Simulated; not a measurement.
# Pt_Si (0) in a 126-atom cell of Si3N4 (P6_3/m), part 2 of 2

Aim: the structure, spin and electronic states of Pt_Si in Si3N4 (P6_3/m) with charge 0. The model is a cell of 126 host atoms with 1 Si taken out and 1 Pt put in.

Plane-wave PAW DFT, PBEsol; relaxation and single points of a defect supercell.

So far: Starting point; Relaxation, PBEsol.

### 3. Levels and charges at this geometry

Level of this step: plane-wave PAW DFT, PBEsol; single point of a neutral defect supercell on the structure relaxed with PBEsol; PAW set soft_1.

Defect states can disperse in a cell of this size, so the energy is taken again at a 2×2×2 shifted mesh, on the relaxed structure. This run also reports how far each state near the gap is spread.

The sampling is now a 2×2×2 shifted mesh.

The input, q0.point/input.yaml:

```yaml
crystal:
  checkpoint: "../q0.relax.run"
  host: checkpoint
basis:
  ecutwfc: 420
  xc_grid: 2
hamiltonian:
  xc: pbesol
  pseudopotentials: { kind: paw, paw: { folder: soft_1 }, xc_functional: pbe }
kpoints:
  mp_grid: { grid: [2, 2, 2], shift: [0.5, 0.5, 0.5] }
scf:
  occupations: { method: fermi_dirac, width: 0.01 }
  max_iter: 80
output:
  forces: true
  eigenvalues: true
  charged_corrections:
    epsilon: [4.29, 4.29, 4.37]
    static_epsilon: [8.29, 8.29, 8.25]
    defect_position: [0.352834, 0.473222, 0.583333]
  eigenstates: { localisation: true }
  populations: true
  band_densities: [{ bands: [v1, v1] }, { bands: [c1, c1] }]
  write_density: true
  write_potential: true
  volumetric_format: npy
checkpoint:
  read: "../q0.relax.run"
  write: "../q0.point.run"
  compress: false
  write_wavefunctions: false
  write_every: 100000
```

Command:

```
$ dft run input.yaml --threads 4 --pin off --max-ram 15073MiB --backend cpu --events-out ev --progress --plain --runs-dir out
```

Numbers of over 12 decimals in the logs are rounded to 6 here.

The program printed:

```text
[...]
crystal.checkpoint: the structure is that of <dir>, a `relax` run, at its step 11: its result, under pbesol at a charge of 0 e; 126 atoms read, 0 with a starting moment; crystal.structure_sha256 for this input is
[...]
Crystal: 126 atoms, lattice volume = 1318.628 Å³
Basis set: ecut = 420 eV, 25805 PW (Γ), exchange–correlation on 180×180×120 points (8 copies of the dense FFT grid, shifted against one another)
Bands: 421, of which v1, the nominal top of the filled ones, is band 295 counted from 1 (294 counted from 0)
Symmetry: 1 space group operations
[...]
k-points: 4 of 8 (time reversal used)
[...]
Stability of the state it starts from, as read at its close in the unpolarized treatment: not read negative (Ritz values of 1 − χ₀K, real part plus size of imaginary part, from 1.1 to 1.3, by its mixing steps under no symmetry)
[...]
iter 1 solved again at ethr=1.26e-7 eV; its pass at ethr=3.10e-3 eV (dr2=7.43e-4 eV) is discarded
[...]
SCF iter   5: F=-72719.853931 eV  HF=-72719.853931 eV  |F-HF|=6.61e-9  |Δ(HF+E_count)|=   1.78e-9  Δρ=1.41e-6  dr2=3.38e-8  ethr=1.69e-11  ⟨swp⟩=13.8  Hψ=10840  notcnv=0
SCF 1 converged in 5 iterations: F = -72719.853931 eV  dr2 = 3.38e-8
[...]
SCF converged after 5 iterations
Free energy (F): -72719.853931 eV
[...]
Internal energy: -72719.853931 eV  (E = F + TS)
E sigma→0 (E₀):  -72719.853931 eV
Fermi energy:    9.240756 eV
[...]
--- Forces (eV/Å), atoms counted from 1 ---
  atom   1  Si    -0.00099909    -0.00215644     0.00073773
  atom   2  Si    -0.00049847    -0.00206258    -0.00528074
  [... 41 atoms left out ...]
  atom  44  Pt    -0.00597655    -0.01764372    -0.00499285
  [... 4 atoms left out ...]
  atom  49  Si    -0.00225818     0.00233360    -0.00930350
  [... 12 atoms left out ...]
  atom  62  N      0.01570478     0.00761483     0.00009466
  [... 4 atoms left out ...]
  atom  67  N      0.00432724     0.00751898     0.00013841
  [... 3 atoms left out ...]
  atom  71  N      0.00231660    -0.00274448     0.00722397
  [... 11 atoms left out ...]
  atom  83  N     -0.00171278    -0.00025409     0.00292090
  [... 2 atoms left out ...]
  atom  86  Si     0.00015375    -0.00054340     0.00209894
  [... 4 atoms left out ...]
  atom  91  Si    -0.00119397     0.00176593     0.00651179
  [... 21 atoms left out ...]
  atom 113  N      0.00797297     0.00053994    -0.00189588
  [... 13 atoms left out ...]
  max |Σ_I F_I| component: 3.66e-5 eV/Å
--- Band table (eV) ---
[...]
[... further k-points left out ...]
--- Löwdin populations: 126 sites ---
  site symbol       q [e]
     0     Si      2.6462
     1     Si      2.6904
  [... 41 atoms left out ...]
    43     Pt     16.8001
  [... 4 atoms left out ...]
    48     Si      2.6639
  [... 12 atoms left out ...]
    61      N      5.8207
  [... 4 atoms left out ...]
    66      N      5.8258
  [... 3 atoms left out ...]
    70      N      5.8415
  [... 11 atoms left out ...]
    82      N      5.8404
  [... 2 atoms left out ...]
    85     Si      2.6909
  [... 4 atoms left out ...]
    90     Si      2.6638
  [... 21 atoms left out ...]
   112      N      5.8431
  [... 13 atoms left out ...]
  spilling = 0.013838 (of n_electrons = 590.000000)
--- Band densities, each state counted as filled ---
  window                                       electrons  max residual (eV)  cut levels
  bands: [v1, v1]                               2.000000             2.9e-9           0
  bands: [c1, c1]                               2.000000             1.5e-4           0
```

Run time: 4.2 min. Hardware: 4 threads of Arm Neoverse V1, shared host; peak memory 9 GiB.

Under PBEsol at a 2×2×2 shifted mesh the largest force component on this structure is 0.02 eV/Å.

States next to the filling edge at the first k-point, on the run's own zero (eigenstates.tsv). The participation number counts the atoms that a state is spread over, of 126; bands count from 0.

```csv
spin,band,energy (eV),occupation,participation,largest share on,share
both,289,7.854,2.00,33.7,N67,0.12
both,290,7.941,2.00,36.7,N105,0.07
both,291,7.974,2.00,29.8,N71,0.09
both,292,8.029,2.00,49.5,N113,0.05
both,293,8.088,2.00,25.4,N71,0.10
both,294,8.873,2.00,6.3,Pt44,0.34
both,295,9.610,0.00,5.2,Pt44,0.36
both,296,10.256,0.00,4.8,Pt44,0.40
both,297,12.756,0.00,77.3,Si59,0.04
both,298,12.860,0.00,83.8,Si101,0.03
both,299,12.939,0.00,91.4,Si97,0.03
```

Under PBEsol at the first k-point of a 2×2×2 shifted mesh, the highest filled state is spread over 6 of 126 atoms, and the lowest empty one, 0.74 eV above it, is spread over 5 of 126 atoms.

Löwdin populations of the atoms near the centre, and their excess over far atoms of the same element, which can also hold differences between inequivalent host sites (the log counts sites from 0):

```csv
atom,distance from the centre (Å),electrons,excess
Pt44,0.42,16.800,-
N67,1.69,5.826,-0.078
N71,1.94,5.841,-0.063
N113,1.94,5.843,-0.061
N62,2.13,5.821,-0.084
N83,2.82,5.840,-0.064
Si86,2.90,2.691,0.047
Si2,2.90,2.690,0.046
```

Smooth density of the highest filled band in the ab plane at fractional z = 0.583, through the centre, with atoms of Si and Pt and N within 0.45 Å of it.

Ten steps, logarithmic in the rise over the least value, from '0' (0.00 Å⁻³) to '9' (0.60 Å⁻³), each cell a mean:
```
0000111000000000000000000000000000000
0000000000000000000000000000000000000
0000000000000000000000000000000000000
0000000000000000000000000000000000000
0000000000000000000001100000000000000
0000000000000000001221100000000000000
0000000000000000001210000000000000000
0000000000000000000100000000000000000
0000000000000000011100000000000000000
0000000000000012322100000000000000000
0000000012101466421000000000000000000
0000001245315885100011000000000000000
0000001476237876310131100000000000000
0000025751013898410112100000000000000
0001246630113663000000000000000000000
0001233101356531100000000000000000000
0000000001356410000000000000000000000
0000000002575210000000000000000000000
0000000024442100000000000000000000000
0000000011100000000000000000000000000
0000000132100000000000000000000000000
0000000453100000000000000000000000000
0000024310000000000000000000000000000
0000133200000000000000000000000000000
```
Columns run along a (13.2 Å), rows up along b (13.2 Å). Atoms in or near the plane, at fractional coordinates: Si at (0.02, 0.80), Pt at (0.38, 0.46), Si at (0.69, 0.14), Si at (0.18, 0.19), Si at (0.53, 0.88), Si at (0.86, 0.55), Si at (0.12, 0.64), Si at (0.45, 0.30), Si at (0.79, 0.98), N at (0.00, 0.66), N at (0.32, 0.30), N at (0.67, 0.00), N at (0.21, 0.44), N at (0.55, 0.12) and more.

Smooth density of the lowest empty band in the ab plane at fractional z = 0.583, through the centre, with atoms of Si and Pt and N within 0.45 Å of it.

Values in Å⁻³, 13 rows by 16 columns, each cell a mean:
```
0.00 0.00 0.00 0.00 0.00 0.00 0.00 0.00 0.00 0.00 0.00 0.00 0.00 0.00 0.00 0.00
0.00 0.00 0.00 0.00 0.00 0.00 0.00 0.00 0.00 0.00 0.00 0.00 0.00 0.00 0.00 0.00
0.00 0.00 0.00 0.00 0.00 0.00 0.00 0.00 0.00 0.00 0.00 0.00 0.00 0.00 0.00 0.00
0.00 0.00 0.00 0.00 0.00 0.00 0.00 0.00 0.00 0.00 0.00 0.00 0.00 0.00 0.00 0.00
0.00 0.00 0.00 0.00 0.00 0.00 0.00 0.00 0.00 0.00 0.00 0.00 0.00 0.00 0.00 0.00
0.00 0.00 0.00 0.00 0.00 0.00 0.00 0.00 0.00 0.00 0.00 0.00 0.00 0.00 0.00 0.00
0.00 0.00 0.00 0.00 0.00 0.03 0.14 0.00 0.00 0.00 0.00 0.00 0.00 0.00 0.00 0.00
0.00 0.00 0.00 0.00 0.00 0.05 0.04 0.00 0.00 0.00 0.00 0.00 0.00 0.00 0.00 0.00
0.00 0.00 0.00 0.00 0.00 0.03 0.00 0.00 0.00 0.00 0.00 0.00 0.00 0.00 0.00 0.00
0.00 0.00 0.00 0.00 0.01 0.03 0.00 0.00 0.00 0.00 0.00 0.00 0.00 0.00 0.00 0.00
0.00 0.00 0.00 0.00 0.00 0.00 0.00 0.00 0.00 0.00 0.00 0.00 0.00 0.00 0.00 0.00
0.00 0.00 0.00 0.00 0.00 0.00 0.00 0.00 0.00 0.00 0.00 0.00 0.00 0.00 0.00 0.00
0.00 0.00 0.00 0.00 0.00 0.00 0.00 0.00 0.00 0.00 0.00 0.00 0.00 0.00 0.00 0.00
```
Columns run along a (13.2 Å), rows up along b (13.2 Å). Atoms in or near the plane, at fractional coordinates: Si at (0.02, 0.80), Pt at (0.38, 0.46), Si at (0.69, 0.14), Si at (0.18, 0.19), Si at (0.53, 0.88), Si at (0.86, 0.55), Si at (0.12, 0.64), Si at (0.45, 0.30), Si at (0.79, 0.98), N at (0.00, 0.66), N at (0.32, 0.30), N at (0.67, 0.00), N at (0.21, 0.44), N at (0.55, 0.12) and more.

Valence density in the ab plane at fractional z = 0.583, through the centre, with atoms of Si and Pt and N within 0.45 Å of it. It is the smooth field of the valence electrons, not physical close to the nuclei.

Values in units of 1e0 e/Å³, 13 rows by 16 columns, each cell a mean:
```
0.0 0.1 0.2 0.1 0.1 0.1 0.1 0.1 0.2 0.8 1.8 0.8 0.2 0.2 0.1 0.0
0.2 0.2 0.1 0.1 0.4 0.2 0.1 0.2 0.2 0.5 0.2 0.1 0.2 0.2 0.5 0.3
0.2 0.2 0.2 1.8 2.3 0.3 0.1 0.2 1.6 2.1 0.3 0.1 0.1 1.4 2.8 0.8
1.5 0.5 0.5 1.4 0.5 0.0 0.0 0.3 1.7 0.9 0.1 0.1 0.2 0.8 0.7 0.7
2.1 0.4 0.2 0.2 0.0 0.0 0.0 0.1 0.2 0.1 0.1 0.1 0.1 0.1 0.4 2.1
0.2 0.2 0.2 0.1 0.1 0.1 0.4 0.3 0.1 0.2 0.2 0.1 0.2 0.2 0.4 0.5
0.1 0.1 0.3 1.5 0.9 3.0 6.5 1.1 1.1 1.9 0.4 0.1 0.2 0.5 1.2 0.4
0.1 0.1 1.0 2.3 0.9 4.8 3.6 0.5 1.9 1.1 0.1 0.0 0.2 1.9 2.4 0.3
0.1 0.1 0.2 0.2 0.7 2.3 0.9 0.3 0.4 0.1 0.0 0.0 0.1 0.5 0.3 0.1
0.1 0.1 0.2 0.4 1.7 1.8 0.5 0.2 0.1 0.1 0.1 0.1 0.1 0.1 0.1 0.1
0.2 0.2 0.2 0.4 0.4 0.1 0.1 0.1 0.6 1.1 0.4 0.2 0.2 0.1 0.8 0.9
0.1 0.1 1.0 2.4 0.6 0.1 0.1 0.4 2.6 1.7 0.4 0.5 0.2 0.8 2.8 1.1
0.0 0.1 1.4 1.5 0.2 0.1 0.1 0.2 0.4 0.3 2.0 1.9 0.4 0.6 0.5 0.1
```
Columns run along a (13.2 Å), rows up along b (13.2 Å). Atoms in or near the plane, at fractional coordinates: Si at (0.02, 0.80), Pt at (0.38, 0.46), Si at (0.69, 0.14), Si at (0.18, 0.19), Si at (0.53, 0.88), Si at (0.86, 0.55), Si at (0.12, 0.64), Si at (0.45, 0.30), Si at (0.79, 0.98), N at (0.00, 0.66), N at (0.32, 0.30), N at (0.67, 0.00), N at (0.21, 0.44), N at (0.55, 0.12) and more.

### 4. Outcome

| Item | Value |
| --- | --- |
| charge | 0 |
| total moment | none, the run has no spin polarisation |
| energy gained in the first finished relaxation of this state as set up | 9.12 eV, from the randomly displaced start |
| largest displacement from the ideal sites | 0.42 Å |
| neighbours of Pt44 | N 1.87, N 2.02, N 2.02, N 2.06, N 2.42, Si 2.74 Å |
| move of Pt44 off its site | 0.42 Å |
| highest filled state at the first k-point | spread over 6 of 126 atoms |
| lowest empty state at the first k-point | 0.74 eV above it, spread over 5 of 126 atoms |

**Reading.** At charge 0 the cell relaxes by 9.12 eV from its start (a figure that depends in part on that start) in its first finished relaxation; after the last one (PBEsol) atoms stand up to 0.42 Å from the ideal sites; at the first k-point the highest filled state is spread over 6 of 126 atoms and the lowest empty one lies 0.74 eV above it. place-levels (PBEsol) holds charge 0 at 0 μB (lowest) and 2 μB (0.27 eV over the lowest), and puts (+1/0) at 0.31 eV and (0/−1) at 1.51 eV above the valence top, with a gap of 4.19 eV. The energy fell by 9.116 eV from the randomly displaced start; against the sites as typed, Pt44 ends farthest off, by 0.42 Å, once the mean shift is taken out. What this leaves open: the images are only 8.7 Å apart; PBEsol makes the gap too small and tends to spread out bound carriers; spin–orbit coupling, which can matter with heavy atoms, is left out.

[Logs are printed without paths, hosts, clocks, repeated set-up lines and the standing remarks that a program may print on its own settings, such as how far it seeks lower states.]

[Hosts, paths, dates, database ids (printed as entryN), source tags and the programs' standing remarks are cut or masked in the printed files.]

[A defect's name tells the site on which it was built; relaxed atoms can leave that site.]

[For some hosts the program warned that the k-mesh of the response run may be too coarse for force constants and the static dielectric constant; such warnings are not shown here.]
